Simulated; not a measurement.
**Al2O3 (R-3c): Sb_Al, q = +1**

Wanted: the geometry of Sb_Al at charge +1 in Al2O3 (R-3c), and the states that it brings. We take a cell of 80 host atoms with 1 Al taken out and 1 Sb put in.

Program: an electronic-structure code. Level of theory: plane-wave PAW DFT, PBEsol; relaxation and single points of a defect supercell at fixed charge in a uniform background. Results are calculated unless marked as measured.

## (1) Starting point

The cell holds 80 atoms: 31 Al, 1 Sb and 48 O. Its edges and angles: a = 10.278 Å, b = 10.278 Å, c = 10.278 Å, α = 55.3°, β = 55.3°, γ = 55.3°. It derives from Al2O3 (space group R-3c). Nearest the centre at fractional (0.426, 0.426, 0.426): Sb2 at 0.00 Å, O49 at 1.86 Å, O20 at 1.86 Å, O26 at 1.86 Å, O47 at 1.97 Å, O25 at 1.97 Å, O18 at 1.97 Å, Al1 at 2.66 Å. The cell carries charge +1.

Screening for the image-charge correction: ε∞ = (3.29, 3.29, 3.26), ε0 = (9.66, 9.66, 11.75), from a response run on this crystal (DFPT, PBEsol) at that run's own cell.

The cell's shortest repeat is 9.5 Å.

The run is spin-polarised, with the moment locked to 1 μB.

## (2) Relaxing the atoms, PBEsol

Random displacements of about 0.05 Å break the site symmetry at the start, so that the relaxation can reach a distorted minimum if there is one. Forces are taken at one point at (¼, ¼, ¼). The cell holds 1 electron fewer than the neutral one, with a uniform background that keeps it neutral on the whole. The electron count is odd, so at least one spin is unpaired; this run locks the moment at 1 μB.

The input, qp1_M1.relax/input.yaml:

```yaml
crystal:
  lattice:
    - [4.77330533, 2.75586912, 8.67524507]
    - [-4.77330533, 2.75586912, 8.67524507]
    - [0.0, -5.51173823, 8.67524507]
  atoms:
    - { symbol: Al, position: [0.3239766, 0.3239766, 0.3239766] }
    - { symbol: Sb, position: [0.4260234, 0.4260234, 0.4260234] }
    - { symbol: Al, position: [0.0739766, 0.0739766, 0.0739766] }
    - { symbol: Al, position: [0.1760234, 0.1760234, 0.1760234] }
    - { symbol: O, position: [0.22208415, 0.02791585, 0.375] }
    - { symbol: O, position: [0.47208415, 0.125, 0.27791585] }
    - { symbol: O, position: [0.02791585, 0.375, 0.22208415] }
    - { symbol: O, position: [0.375, 0.22208415, 0.02791585] }
    - { symbol: O, position: [0.125, 0.27791585, 0.47208415] }
    - { symbol: O, position: [0.27791585, 0.47208415, 0.125] }
    - { symbol: Al, position: [0.3239766, 0.3239766, 0.8239766] }
    - { symbol: Al, position: [0.4260234, 0.4260234, 0.9260234] }
    - { symbol: Al, position: [0.0739766, 0.0739766, 0.5739766] }
    - { symbol: Al, position: [0.1760234, 0.1760234, 0.6760234] }
    - { symbol: O, position: [0.22208415, 0.02791585, 0.875] }
    - { symbol: O, position: [0.47208415, 0.125, 0.77791585] }
    - { symbol: O, position: [0.02791585, 0.375, 0.72208415] }
    - { symbol: O, position: [0.375, 0.22208415, 0.52791585] }
    - { symbol: O, position: [0.125, 0.27791585, 0.97208415] }
    - { symbol: O, position: [0.27791585, 0.47208415, 0.625] }
    - { symbol: Al, position: [0.3239766, 0.8239766, 0.3239766] }
    - { symbol: Al, position: [0.4260234, 0.9260234, 0.4260234] }
    - { symbol: Al, position: [0.0739766, 0.5739766, 0.0739766] }
    - { symbol: Al, position: [0.1760234, 0.6760234, 0.1760234] }
    - { symbol: O, position: [0.22208415, 0.52791585, 0.375] }
    - { symbol: O, position: [0.47208415, 0.625, 0.27791585] }
    - { symbol: O, position: [0.02791585, 0.875, 0.22208415] }
    - { symbol: O, position: [0.375, 0.72208415, 0.02791585] }
    - { symbol: O, position: [0.125, 0.77791585, 0.47208415] }
    - { symbol: O, position: [0.27791585, 0.97208415, 0.125] }
    - { symbol: Al, position: [0.3239766, 0.8239766, 0.8239766] }
    - { symbol: Al, position: [0.4260234, 0.9260234, 0.9260234] }
    - { symbol: Al, position: [0.0739766, 0.5739766, 0.5739766] }
    - { symbol: Al, position: [0.1760234, 0.6760234, 0.6760234] }
    - { symbol: O, position: [0.22208415, 0.52791585, 0.875] }
    - { symbol: O, position: [0.47208415, 0.625, 0.77791585] }
    - { symbol: O, position: [0.02791585, 0.875, 0.72208415] }
    - { symbol: O, position: [0.375, 0.72208415, 0.52791585] }
    - { symbol: O, position: [0.125, 0.77791585, 0.97208415] }
    - { symbol: O, position: [0.27791585, 0.97208415, 0.625] }
    - { symbol: Al, position: [0.8239766, 0.3239766, 0.3239766] }
    - { symbol: Al, position: [0.9260234, 0.4260234, 0.4260234] }
    - { symbol: Al, position: [0.5739766, 0.0739766, 0.0739766] }
    - { symbol: Al, position: [0.6760234, 0.1760234, 0.1760234] }
    - { symbol: O, position: [0.72208415, 0.02791585, 0.375] }
    - { symbol: O, position: [0.97208415, 0.125, 0.27791585] }
    - { symbol: O, position: [0.52791585, 0.375, 0.22208415] }
    - { symbol: O, position: [0.875, 0.22208415, 0.02791585] }
    - { symbol: O, position: [0.625, 0.27791585, 0.47208415] }
    - { symbol: O, position: [0.77791585, 0.47208415, 0.125] }
    - { symbol: Al, position: [0.8239766, 0.3239766, 0.8239766] }
    - { symbol: Al, position: [0.9260234, 0.4260234, 0.9260234] }
    - { symbol: Al, position: [0.5739766, 0.0739766, 0.5739766] }
    - { symbol: Al, position: [0.6760234, 0.1760234, 0.6760234] }
    - { symbol: O, position: [0.72208415, 0.02791585, 0.875] }
    - { symbol: O, position: [0.97208415, 0.125, 0.77791585] }
    - { symbol: O, position: [0.52791585, 0.375, 0.72208415] }
    - { symbol: O, position: [0.875, 0.22208415, 0.52791585] }
    - { symbol: O, position: [0.625, 0.27791585, 0.97208415] }
    - { symbol: O, position: [0.77791585, 0.47208415, 0.625] }
    - { symbol: Al, position: [0.8239766, 0.8239766, 0.3239766] }
    - { symbol: Al, position: [0.9260234, 0.9260234, 0.4260234] }
    - { symbol: Al, position: [0.5739766, 0.5739766, 0.0739766] }
    - { symbol: Al, position: [0.6760234, 0.6760234, 0.1760234] }
    - { symbol: O, position: [0.72208415, 0.52791585, 0.375] }
    - { symbol: O, position: [0.97208415, 0.625, 0.27791585] }
    - { symbol: O, position: [0.52791585, 0.875, 0.22208415] }
    - { symbol: O, position: [0.875, 0.72208415, 0.02791585] }
    - { symbol: O, position: [0.625, 0.77791585, 0.47208415] }
    - { symbol: O, position: [0.77791585, 0.97208415, 0.125] }
    - { symbol: Al, position: [0.8239766, 0.8239766, 0.8239766] }
    - { symbol: Al, position: [0.9260234, 0.9260234, 0.9260234] }
    - { symbol: Al, position: [0.5739766, 0.5739766, 0.5739766] }
    - { symbol: Al, position: [0.6760234, 0.6760234, 0.6760234] }
    - { symbol: O, position: [0.72208415, 0.52791585, 0.875] }
    - { symbol: O, position: [0.97208415, 0.625, 0.77791585] }
    - { symbol: O, position: [0.52791585, 0.875, 0.72208415] }
    - { symbol: O, position: [0.875, 0.72208415, 0.52791585] }
    - { symbol: O, position: [0.625, 0.77791585, 0.97208415] }
    - { symbol: O, position: [0.77791585, 0.97208415, 0.625] }
  host:
    repeats: [2, 2, 2]
    atoms:
      - { symbol: Al, position: [0.6479532, 0.6479532, 0.6479532] }
      - { symbol: Al, position: [0.8520468, 0.8520468, 0.8520468] }
      # ... 8 more atoms of the perfect host
total_charge: 1
basis:
  ecutwfc: 420
  xc_grid: 2
hamiltonian:
  xc: pbesol
  pseudopotentials: { kind: paw, paw: { folder: soft_1 }, xc_functional: pbe }
kpoints:
  mp_grid: { grid: [1, 1, 1], shift: [0.25, 0.25, 0.25] }
magnetization:
  spin_polarized: true
  initial_magnetization: 1
  spin_locking: { lock_magnetization: hard }
scf:
  occupations: { method: fixed }
  max_iter: 60
output:
  forces: true
  charged_corrections:
    epsilon: [3.29, 3.29, 3.26]
    static_epsilon: [9.66, 9.66, 11.75]
    defect_position: [0.426023, 0.426023, 0.426023]
relax:
  f_tol: 0.02
  max_steps: 80
  random_displacement: { amplitude: 0.05, seed: 5412 }
checkpoint:
  write: "../qp1_M1.relax.run"
  compress: false
  write_wavefunctions: true
  write_every: 100000
```

Started as:

```console
$ dft run input.yaml --threads 4 --pin off --max-ram 7536MiB --backend cpu --events-out ev --progress --plain --runs-dir out
```

Numbers of over 12 decimals in the logs are rounded to 6 here.

Log:

```text
[... repeated set-up lines and file paths are left out, and long positions are rounded to six places ...]
Engine: dft, aarch64-unknown-linux-gnu
Pseudopotentials: kind: paw
Pseudopotential: Al, paw, valence charge 3, recommended cutoff 420 eV (normal), soft_1/Al.paw
Pseudopotential: Sb, paw, valence charge 15, recommended cutoff 420 eV (normal), soft_1/Sb.paw
Pseudopotential: O, paw, valence charge 6, recommended cutoff 420 eV (normal), soft_1/O.paw
Functional definition: PBEsol
  exchange = pbesol_x
  correlation = pbesol_c
Crystal: 80 atoms, lattice volume = 684.717 Å³
Basis set: ecut = 420 eV, 13355 PW (Γ), exchange–correlation on 144×144×144 points (8 copies of the dense FFT grid, shifted against one another)
Bands: 278, of which v1, the nominal top of the filled ones, is band 198 counted from 1 (197 counted from 0)
Symmetry: 1 space group operations
k-points: 1
Non-local potential: Al, projectors of the file, l = 0: 2, l = 1: 2, l = 2: 1
Non-local potential: Sb, projectors of the file, l = 0: 2, l = 1: 2, l = 2: 2, l = 3: 1
Non-local potential: O, projectors of the file, l = 0: 2, l = 1: 2, l = 2: 1
PAW form: soft (Blöchl's): semilocal exchange-correlation on the pseudo side does not see the compensation charge
PAW frozen core: Al, regenerated for the run's functional, and the local potential with it (the file was generated under x = pbe(κ = 0.804, μ = 0.219515), c = pbe(β = 0.066725))
PAW frozen core: Sb, regenerated for the run's functional, and the local potential with it (the file was generated under x = pbe(κ = 0.804, μ = 0.219515), c = pbe(β = 0.066725))
PAW frozen core: O, regenerated for the run's functional, and the local potential with it (the file was generated under x = pbe(κ = 0.804, μ = 0.219515), c = pbe(β = 0.066725))
PAW one-centre angular grid: Al, 110 points (default); XC on 64 Gauss nodes
PAW one-centre angular grid: Sb, 590 points (default); XC on 64 Gauss nodes
PAW one-centre angular grid: O, 110 points (default); XC on 64 Gauss nodes
Initial density: superposition of atomic densities (chi_scale 0.1, normalization cell, long waves kept (reshape's long-wave potential 0.35 eV rms))
Starting moments: Σ|m| = 1 μB on 80 of 80 sites
Initial wavefunctions: pseudopotential atomic-orbital guess
Functional: x = pbesol(κ = 0.804, μ = 0.123457), c = pbesol(β = 0.046)
SCF iter   1: F=—  HF=-49740.449815 eV  |F-HF|=—  |Δ(HF+E_count)|=         —  Δρ=6.13e-2 (↑6.13e-2 ↓6.12e-2)  dr2=9.66e1  dr2_m=1.55e-1  M=1.000 μB ∫|m|=1.046 μB  β_m=0.30  ethr=3.10e-3  ⟨swp⟩=5.0  Hψ=1802  notcnv=0  defer=156
preconditioner: auto → Resta (q_TF=auto, 2.489 Å⁻¹)  ε∞=3.3  [insulator: Δε(μ)=2.393 eV  Ē_g=18.351 eV  n_scr=174 (ndim 8)  ℏωp=27.8 eV  f_vac=0.000  ε∞_Penn≈3.3]
spin=Collinear: Resta preconditioning applied to the charge; magnetization (m = ρ↑ − ρ↓) channel mixes plain (no charge-response kernel on spin).
SCF iter   2: F=—  HF=-49719.291125 eV  |F-HF|=—  |Δ(HF+E_count)|=    2.12e1  Δρ=2.99e-2 (↑2.98e-2 ↓2.99e-2)  dr2=2.44e1  dr2_m=7.10e-2  M=1.000 μB ∫|m|=1.050 μB  β_m=0.43  ethr=3.10e-3  ⟨swp⟩=2.5  Hψ=951  notcnv=0  defer=157
SCF iter   3: F=—  HF=-49712.570263 eV  |F-HF|=—  |Δ(HF+E_count)|=    6.72e0  Δρ=1.25e-2 (↑1.23e-2 ↓1.25e-2)  dr2=2.16e0  dr2_m=7.18e-3  M=1.000 μB ∫|m|=1.065 μB  β_m=0.69  ethr=3.10e-3  ⟨swp⟩=3.0  Hψ=814  notcnv=0  defer=157
SCF iter   4: F=—  HF=-49712.127032 eV  |F-HF|=—  |Δ(HF+E_count)|=   4.43e-1  Δρ=1.25e-3 (↑1.25e-3 ↓1.11e-3)  dr2=2.69e-2  dr2_m=1.46e-4  M=1.000 μB ∫|m|=1.092 μB  β_m=0.68  ethr=5.46e-4  ⟨swp⟩=2.5  Hψ=689  notcnv=0  defer=157
SCF iter   5: F=—  HF=-49712.130486 eV  |F-HF|=—  |Δ(HF+E_count)|=   3.45e-3  Δρ=4.47e-4 (↑4.33e-4 ↓4.47e-4)  dr2=3.28e-3  dr2_m=7.29e-6  M=1.000 μB ∫|m|=1.086 μB  β_m=0.73  ethr=6.80e-6  ⟨swp⟩=3.0  Hψ=892  notcnv=0  defer=157
SCF iter   6: F=—  HF=-49712.132362 eV  |F-HF|=—  |Δ(HF+E_count)|=   1.88e-3  Δρ=1.97e-4 (↑1.97e-4 ↓1.93e-4)  dr2=7.42e-4  dr2_m=9.30e-7  M=1.000 μB ∫|m|=1.087 μB  β_m=0.74  ethr=8.30e-7  ⟨swp⟩=2.0  Hψ=870  notcnv=0  defer=157
SCF iter   7: F=—  HF=-49712.132559 eV  |F-HF|=—  |Δ(HF+E_count)|=   1.97e-4  Δρ=4.07e-5 (↑4.02e-5 ↓4.07e-5)  dr2=4.41e-5  dr2_m=4.01e-8  M=1.000 μB ∫|m|=1.087 μB  β_m=0.84  ethr=1.88e-7  ⟨swp⟩=2.0  Hψ=802  notcnv=0  defer=157
SCF iter   8: F=-49712.132573 eV  HF=-49712.132578 eV  |F-HF|=5.10e-6  |Δ(HF+E_count)|=   1.87e-5  Δρ=2.16e-5 (↑2.16e-5 ↓2.12e-5)  dr2=9.80e-6  dr2_m=6.33e-9  M=1.000 μB ∫|m|=1.087 μB  ethr=2.53e-9  ⟨swp⟩=4.0  Hψ=1727  notcnv=0
SCF 1 converged in 8 iterations: F = -49712.132573 eV  dr2 = 9.80e-6
  greatest PAW one-centre occupation: 1.000 electrons in one spin orbital (limit 2), on the Sb atom at site 1 (counted from 0), in its partial waves of l = 2
relax step   1: F+E_penalty+E_count = -49712.13257289 eV  Δ(F+E_penalty+E_count) = +0.000e0 eV  max|allowed force component| = 4.584e0 eV/Å  Δτ_max = 0.0000 Å  (8 SCF iters, dr2 threshold 1.00e-5 eV, accepted)
[... the SCF cycles and remarks between the steps are left out from here to the last step ...]
relax step   2: F+E_penalty+E_count = -49716.08463893 eV  Δ(F+E_penalty+E_count) = -3.952e0 eV  max|allowed force component| = 2.021e0 eV/Å  Δτ_max = 0.1498 Å  (6 SCF iters, dr2 threshold 1.00e-4 eV, accepted)
relax step   3: F+E_penalty+E_count = -49717.35913736 eV  Δ(F+E_penalty+E_count) = -1.274e0 eV  max|allowed force component| = 4.480e-1 eV/Å  Δτ_max = 0.1310 Å  (6 SCF iters, dr2 threshold 1.00e-4 eV, accepted)
relax step   4: F+E_penalty+E_count = -49717.37937752 eV  Δ(F+E_penalty+E_count) = -2.024e-2 eV  max|allowed force component| = 4.164e-2 eV/Å  Δτ_max = 0.0276 Å  (5 SCF iters, dr2 threshold 1.25e-5 eV, accepted)
SCF iter   1: F=—  HF=-49717.379248 eV  |F-HF|=—  |Δ(HF+E_count)|=         —  Δρ=7.61e-5 (↑7.60e-5 ↓7.61e-5)  dr2=1.25e-4  dr2_m=4.16e-6  M=1.000 μB ∫|m|=1.111 μB  β_m=0.30  ethr=5.39e-7  ⟨swp⟩=4.0  Hψ=1077  notcnv=0  defer=157
SCF iter   2: F=—  HF=-49717.379223 eV  |F-HF|=—  |Δ(HF+E_count)|=   2.53e-5  Δρ=5.39e-5 (↑5.39e-5 ↓5.29e-5)  dr2=6.27e-5  dr2_m=2.33e-6  M=1.000 μB ∫|m|=1.111 μB  β_m=0.65  ethr=3.17e-8  ⟨swp⟩=1.0  Hψ=572  notcnv=0  defer=155
SCF iter   3: F=—  HF=-49717.379672 eV  |F-HF|=—  |Δ(HF+E_count)|=   4.49e-4  Δρ=1.02e-5 (↑9.09e-6 ↓1.02e-5)  dr2=1.79e-6  dr2_m=2.08e-8  M=1.000 μB ∫|m|=1.111 μB  β_m=0.66  ethr=1.59e-8  ⟨swp⟩=2.0  Hψ=791  notcnv=0  defer=150
SCF iter   4: F=—  HF=-49717.379672 eV  |F-HF|=—  |Δ(HF+E_count)|=   3.33e-7  Δρ=3.60e-6 (↑3.60e-6 ↓3.43e-6)  dr2=2.92e-7  dr2_m=1.68e-9  M=1.000 μB ∫|m|=1.111 μB  β_m=0.72  ethr=4.53e-10  ⟨swp⟩=2.0  Hψ=800  notcnv=0  defer=150
SCF iter   5: F=-49717.379672 eV  HF=-49717.379672 eV  |F-HF|=1.13e-8  |Δ(HF+E_count)|=   4.18e-8  Δρ=1.06e-6 (↑1.03e-6 ↓1.06e-6)  dr2=2.43e-8  dr2_m=3.14e-10  M=1.000 μB ∫|m|=1.111 μB  ethr=2.53e-11  ⟨swp⟩=4.0  Hψ=1356  notcnv=0
SCF 5 converged in 5 iterations: F = -49717.379672 eV  dr2 = 2.43e-8
relax step   5: F+E_penalty+E_count = -49717.37967190 eV  Δ(F+E_penalty+E_count) = -2.944e-4 eV  max|allowed force component| = 1.795e-3 eV/Å  Δτ_max = 0.0023 Å  (5 SCF iters, accepted)
NSCF: frozen V_eff on 1 k-points
the band table was solved once a step of the walk had ended and its energy, with any forces and stress, was formed, with the checks that follow a solve (2855 applications of the Hamiltonian). They found nothing against the state; [...]
SCF converged after 5 iterations
Magnetization: 1.0000 μB (198.0000 up, 197.0000 down)
Absolute magnetization: 1.0747 μB (∫|ρ↑−ρ↓|, with the PAW one-centre terms)
Spin contamination: 0.0009 ħ² per cell (⟨S²⟩ above its minimum at these occupations)
Per-site moments (μB) at R_I (Å): [(-0.000256326, 0.757410), (0.141932, 0.838390), (0.000305544, 0.768035), [... 77 left out ...]
Free energy (F): -49717.379672 eV
Harris-Foulkes:  -49717.379672 eV  (|F-HF|=1.13e-8)
Internal energy: -49717.379672 eV  (E = F + TS)
E sigma→0 (E₀):  -49717.379672 eV
Fermi energy:    10.779842 (↑ 10.779842, ↓ 7.806366) eV
--- Per-component energies (eV) ---
  E_band       = 374.449407
  E_kinetic    = 9231.087883
  E_local      = -17407.404185  (includes V_loc(G=0)·N_el)
  E_nonlocal   = 3211.457126
  E_hartree    = 6693.216496
  E_xc         = -4735.263684
  E_vxc        = -5468.698804  (∫ρ·V_xc dr)
  E_paw        = -26190.087316  (= ΣΔE_a)
  E_vpaw       = -2578.461397  (= ΣTr[D̂ρ^β])
  E_aug_tail   = 0.038149  (compensation charges beyond the density's cutoff)
  E_ewald      = -20523.043126
  E_core_change = 2.618986  (= ΣΔE_core)
  E_smearing   = -0.000000  (= −TS)
  E_closure    = 0.000000  (closes the sum)
  E_deformation_potential = 18.856946  (in the stress; not in F)
  Σ components = -49717.379672   (vs F -49717.379672, Δ=0.00e0)
--- Forces (eV/Å), atoms counted from 1 ---
  atom   1  Al    -0.00023967    -0.00004169     0.00062271
  atom   2  Sb     0.00035818    -0.00050372    -0.00074996
  [... 15 atoms left out ...]
  atom  18  O      0.00037218    -0.00169240    -0.00127423
  [... 1 atom left out ...]
  atom  20  O      0.00063361     0.00047167     0.00053461
  [... 4 atoms left out ...]
  atom  25  O     -0.00135972     0.00056238    -0.00136706
  atom  26  O     -0.00007365    -0.00030214     0.00072557
  [... 20 atoms left out ...]
  atom  47  O      0.00133046     0.00079265    -0.00129880
  [... 1 atom left out ...]
  atom  49  O     -0.00096481     0.00060926     0.00050115
  [... 3 atoms left out ...]
  atom  53  Al    -0.00005607    -0.00051619    -0.00035535
  [... 9 atoms left out ...]
  atom  63  Al     0.00033102     0.00002620    -0.00042859
  [... 17 atoms left out ...]
  max |Σ_I F_I| component: 3.77e-5 eV/Å
--- Charged-cell corrections in eV (Makov–Payne, q = +1.000 e, ε = [9.660, 9.660, 11.750]) ---
  F (periodic)     = -49717.379672  (uncorrected; the corrections below are reported, never added to it)
  E_corr1          = +0.228800  (monopole, q²α_M/2ε̄L, of the cell on which ε is isotropic)
  F Makov-Payne    = -49717.150872  (F + E_corr1; no measured alignment; for a localised charge, not one spread in a band: unchecked)
  no potential alignment in this run, which stands beside a crystal: run the host's input off dft write-host-input, and read the two finished runs by dft place-levels (neither reads a slab, a wire or a sheet, whose cell leaves a vacuum)
--- Band table (eV) ---
  k-point 0 ↑: bands = ["-19.8258", "-19.8257", "-19.7512", "-19.7256", [... 270 left out ...] "20.8290", "20.8625", "20.9105", "20.9829"]
  k-point 0 ↓: bands = ["-19.7267", "-19.7267", "-19.6248", "-19.6115", [... 270 left out ...] "20.8414", "20.8752", "20.9201", "21.0002"]
--- Relaxed structure (5 steps of the walk, 5 accepted, 0 SCFs on fresh bases) ---
  F+E_penalty+E_count = -49717.37967190 eV   max|allowed force component| = 1.795e-3 eV/Å
  atoms:
    - { symbol: Al, position: [0.321762, 0.321695, 0.321977] }
    - { symbol: Sb, position: [0.431490, 0.431429, 0.431701] }
    [... 15 atoms left out ...]
    - { symbol: O, position: [0.379512, 0.212915, 0.528110] }
    [... 1 atom left out ...]
    - { symbol: O, position: [0.253128, 0.470726, 0.652104] }
    [... 4 atoms left out ...]
    - { symbol: O, position: [0.212977, 0.527835, 0.379728] }
    - { symbol: O, position: [0.470789, 0.651826, 0.253345] }
    [... 20 atoms left out ...]
    - { symbol: O, position: [0.527899, 0.379451, 0.213188] }
    [... 1 atom left out ...]
    - { symbol: O, position: [0.651891, 0.253060, 0.471007] }
    [... 3 atoms left out ...]
    - { symbol: Al, position: [0.581545, 0.060512, 0.577837] }
    [... 9 atoms left out ...]
    - { symbol: Al, position: [0.577625, 0.581484, 0.060787] }
    [... 17 atoms left out ...]
```

Run time: 76 s. Hardware: 4 threads of Arm Neoverse V2, shared host; peak memory 2.3 GiB.

Step by step:

| step | energy less that of the first step (eV) | largest force component (eV/Å) |
| --- | --- | --- |
| 1 | 0.0000 | 4.5837 |
| 2 | -3.9521 | 2.0213 |
| 3 | -5.2266 | 0.4480 |
| 4 | -5.2468 | 0.0416 |
| 5 | -5.2471 | 0.0018 |

The atoms that moved most (Å, from the sites as typed, ahead of the random displacement):

| atom | dx | dy | dz | length |
| --- | --- | --- | --- | --- |
| O49 | 0.247 | 0.013 | 0.007 | 0.247 |
| O26 | -0.135 | 0.207 | 0.007 | 0.247 |
| O20 | -0.112 | -0.220 | 0.007 | 0.247 |
| Sb2 | 0.000 | 0.000 | 0.143 | 0.143 |
| Al63 | -0.019 | 0.105 | -0.018 | 0.108 |
| Al33 | -0.081 | -0.069 | -0.018 | 0.108 |
| Al53 | 0.100 | -0.036 | -0.018 | 0.108 |
| Al21 | -0.072 | 0.018 | 0.040 | 0.084 |

The largest force component ends at 0.0018 eV/Å, within the tolerance of 0.02 eV/Å. The energy fell by 5.25 eV, counted from the randomly displaced start.

Neighbours of Sb2 at the end:

| atom | distance (Å) |
| --- | --- |
| O26 | 2.032 |
| O20 | 2.033 |
| O49 | 2.033 |
| O25 | 2.131 |
| O47 | 2.131 |
| O18 | 2.131 |
| Al1 | 2.856 |
| Al63 | 2.933 |
| Al33 | 2.933 |
| Al53 | 2.933 |

[end of part 1 of 2]

[Logs are printed without paths, hosts, clocks, repeated set-up lines and the standing remarks that a program may print on its own settings, such as how far it seeks lower states.]

[Hosts, paths, dates, database ids (printed as entryN), source tags and the programs' standing remarks are cut or masked in the printed files.]

[A defect's name tells the site on which it was built; relaxed atoms can leave that site.]

[For some hosts the program warned that the k-mesh of the response run may be too coarse for force constants and the static dielectric constant; such warnings are not shown here.]
